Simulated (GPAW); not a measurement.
## MoP: plasmons and their dispersion

What would EELS show for MoP at finite q?

Main program and level: GPAW 26.7.0; DFT, PBE, plane-wave PAW (GPAW data sets), scalar-relativistic, RPA, finite momentum transfer.

This is a report of a sequence of runs, with most program output left out.

## 1. Starting point

It takes space group P-6m2 (No. 187, hexagonal). Conventional cell: a = 3.223 Å, b = 3.223 Å, c = 3.191 Å, α = 90.00°, β = 90.00°, γ = 120.00°. Nearest to Mo lie 6 P at 2.45 Å. Nearest to P lie 6 Mo at 2.45 Å. Farther neighbours are not listed.

## 2. Ground state

The self-consistent density comes first; it also tells whether there is a gap, which decides the occupations and the need for a Drude term.

This step: DFT, PBE, plane-wave PAW (GPAW data sets), scalar-relativistic, ground state (GPAW 26.7.0).

File gs.py:

```python
from ase import Atoms
from ase.dft.bandgap import bandgap
from gpaw import GPAW, PW, FermiDirac

atoms = Atoms(['Mo', 'P'],
              cell=[[3.223000000000, 0.000000000000, 0.000000000000],
                    [-1.611500000000, 2.791199876400, 0.000000000000],
                    [0.000000000000, 0.000000000000, 3.191000000000]],
              scaled_positions=[[0.000000000000, 0.000000000000, 0.000000000000],
                                [0.333333333300, 0.666666666700, 0.500000000000]],
              pbc=[True, True, True])
atoms.calc = GPAW(mode=PW(500), xc='PBE', kpts={'size': (9, 9, 7), 'gamma': True},
                  occupations=FermiDirac(0.05), maxiter=150, txt='gs.txt')
print('energy (eV)', atoms.get_potential_energy())
print('Fermi level (eV)', atoms.calc.get_fermi_level())
print('valence electrons', atoms.calc.get_number_of_electrons())
print('gap (eV)', bandgap(atoms.calc, output=None)[0])
print('direct gap (eV)', bandgap(atoms.calc, direct=True, output=None)[0])
atoms.calc.write('gs.gpw')
```

Started as:

```bash
> OMP_NUM_THREADS=1 python gs.py
```

The job ended after 13 s (1 thread of Arm Neoverse V1, shared host; peak memory 0.14 GiB).

This step gave:

| Quantity | Value |
| --- | --- |
| energy | -17.96 eV |
| Fermi energy | 12.48 eV |
| electrons | 19 |

There are states at the Fermi level within the smearing, so the occupations stay smeared.

## 3. Bands for the response

At the fixed density, many empty bands are solved on the mesh of the response, since the spectrum sums over them.

This step: DFT, PBE, plane-wave PAW (GPAW data sets), scalar-relativistic, bands at fixed density (GPAW 26.7.0).

File nscf.py:

```python
from ase.dft.bandgap import bandgap
from gpaw import GPAW, FermiDirac

calc = GPAW('gs.gpw').fixed_density(kpts={'size': (12, 12, 11), 'gamma': True}, nbands=40, convergence={'bands': 34},
                                    occupations=FermiDirac(0.05), txt='nscf.txt')
print('gap (eV)', bandgap(calc, output=None)[0])
print('direct gap (eV)', bandgap(calc, direct=True, output=None)[0])
print('top band over the Fermi level (eV)', min(calc.get_eigenvalues(kpt=k)[33] for k in range(len(calc.get_ibz_k_points()))) - calc.get_fermi_level())
calc.write('full.gpw', mode='all')
```

Started as:

```bash
> OMP_NUM_THREADS=1 python nscf.py
```

Wall time 96 s (1 thread); peak memory 0.21 GiB.

## 4. Loss at finite momentum

The inverse dielectric function at finite momentum is what electrons and inelastic X-rays measure.

This step: DFT, PBE, plane-wave PAW (GPAW data sets), scalar-relativistic, RPA, finite momentum transfer (GPAW 26.7.0).

File eels.py:

```python
import numpy as np
from gpaw.response.df import DielectricFunction

df = DielectricFunction('full.gpw', frequencies={'type': 'nonlinear', 'domega0': 0.03, 'omega2': 8},
                        ecut=50,
                        eta=0.15,
                        nbands=34,
                        txt='df.txt')
for i, q_c in enumerate([[0.0833333333, 0.0000000000, 0.0000000000], [0.1666666667, 0.0000000000, 0.0000000000], [0.2500000000, 0.0000000000, 0.0000000000], [0.3333333333, 0.0000000000, 0.0000000000], [0.4166666667, 0.0000000000, 0.0000000000]]):
    df.get_eels_spectrum(xc='RPA', q_c=np.array(q_c), filename=f'eels_{i}.csv')
```

Started as:

```bash
> OMP_NUM_THREADS=1 python eels.py
```

Wall time 98 s (1 thread); peak memory 0.23 GiB.

Read-outs, printed or worked out from the files:

* centre of weight of the strongest loss peak in the window: 23.91 eV

The momentum lies along (0.87, 0.50, 0.00); sum at mesh points, not converged in k. The loss function −Im 1/ε(q,E) by energy loss; read off at these points:

| energy loss (eV) | q = 0.19 Å⁻¹ | q = 0.38 Å⁻¹ | q = 0.56 Å⁻¹ | q = 0.75 Å⁻¹ | q = 0.94 Å⁻¹ |
| --- | --- | --- | --- | --- | --- |
| 0.0 | 0 | 0 | 0 | 0 | 0 |
| 1.0 | 0.0228 | 0.0147 | 0.0106 | 0.00684 | 0.00526 |
| 2.0 | 0.0413 | 0.0407 | 0.0239 | 0.0190 | 0.0152 |
| 3.0 | 0.0534 | 0.0486 | 0.0436 | 0.0387 | 0.0320 |
| 4.0 | 0.0885 | 0.0846 | 0.0725 | 0.0617 | 0.0498 |
| 5.0 | 0.0591 | 0.0608 | 0.0661 | 0.0635 | 0.0593 |
| 6.0 | 0.0661 | 0.0782 | 0.0825 | 0.0782 | 0.0765 |
| 7.0 | 0.0733 | 0.0732 | 0.0805 | 0.0946 | 0.101 |
| 8.0 | 0.109 | 0.110 | 0.109 | 0.113 | 0.122 |
| 9.0 | 0.182 | 0.164 | 0.152 | 0.143 | 0.150 |
| 10.0 | 0.171 | 0.196 | 0.196 | 0.183 | 0.186 |
| 11.0 | 0.184 | 0.197 | 0.219 | 0.264 | 0.256 |
| 12.0 | 0.165 | 0.184 | 0.214 | 0.231 | 0.261 |
| 13.0 | 0.199 | 0.217 | 0.242 | 0.264 | 0.293 |
| 14.0 | 0.195 | 0.220 | 0.247 | 0.266 | 0.280 |
| 15.0 | 0.242 | 0.265 | 0.286 | 0.320 | 0.321 |
| 16.0 | 0.313 | 0.326 | 0.324 | 0.325 | 0.321 |
| 17.0 | 0.390 | 0.412 | 0.403 | 0.411 | 0.433 |
| 18.0 | 0.696 | 0.593 | 0.644 | 0.666 | 0.657 |
| 19.0 | 0.819 | 0.882 | 0.866 | 0.806 | 0.789 |
| 20.0 | 1.36 | 1.31 | 1.17 | 1.08 | 0.964 |
| 21.0 | 1.79 | 1.68 | 1.53 | 1.35 | 1.12 |
| 22.0 | 2.50 | 2.18 | 1.81 | 1.52 | 1.27 |
| 23.0 | 3.23 | 2.81 | 2.30 | 1.76 | 1.45 |
| 24.0 | 4.65 | 4.23 | 3.24 | 2.24 | 1.59 |
| 24.2 | 4.26 | 4.19 | 3.52 | 2.47 | 1.64 |
| 25.0 | 3.22 | 3.29 | 3.19 | 2.51 | 1.89 |
| 25.3 | 2.77 | 2.98 | 3.01 | 2.67 | 1.97 |
| 26.0 | 1.78 | 2.08 | 2.37 | 2.43 | 2.01 |
| 27.0 | 1.11 | 1.32 | 1.59 | 1.92 | 1.82 |
| 28.0 | 0.674 | 0.821 | 1.04 | 1.39 | 1.63 |
| 29.0 | 0.471 | 0.525 | 0.655 | 0.898 | 1.12 |
| 30.0 | 0.387 | 0.435 | 0.503 | 0.645 | 0.822 |
| 31.0 | 0.321 | 0.365 | 0.446 | 0.591 | 0.784 |
| 32.0 | 0.241 | 0.271 | 0.329 | 0.443 | 0.607 |
| 33.0 | 0.204 | 0.232 | 0.267 | 0.320 | 0.420 |
| 34.0 | 0.164 | 0.186 | 0.212 | 0.246 | 0.329 |
| 35.0 | 0.134 | 0.148 | 0.167 | 0.199 | 0.254 |
| 36.0 | 0.174 | 0.183 | 0.201 | 0.226 | 0.263 |

The loss function −Im 1/ε(q,E) (q = 0.19 Å⁻¹) has its highest peak at 23.9 eV.

## 5. Outcome

```yaml
centre_of_weight_of_the_strongest_loss_peak_in_the_window: 23.9 eV
```

What this shows: At q = 0.19 Å⁻¹ the loss function has distinct maxima near 23.8 eV. Loss at finite momentum: the centre of weight of the main loss peak, taken over the points above half height, moves from 23.9 eV at q = 0.19 Å⁻¹ to 25.5 eV at 0.94 Å⁻¹. Heights and fine structure depend on the k-mesh and the broadening typed. The window ends at 36 eV, and stronger loss can lie above it. 

[Machine, clock and banner lines and Python warnings are left out of the logs.]

[Logs are printed without paths, hosts, clocks, repeated set-up lines and the standing remarks that a program may print on its own settings, such as how far it seeks lower states.]

[Hosts, paths, dates, database ids (printed as entryN), source tags and the programs' standing remarks are cut or masked in the printed files.]
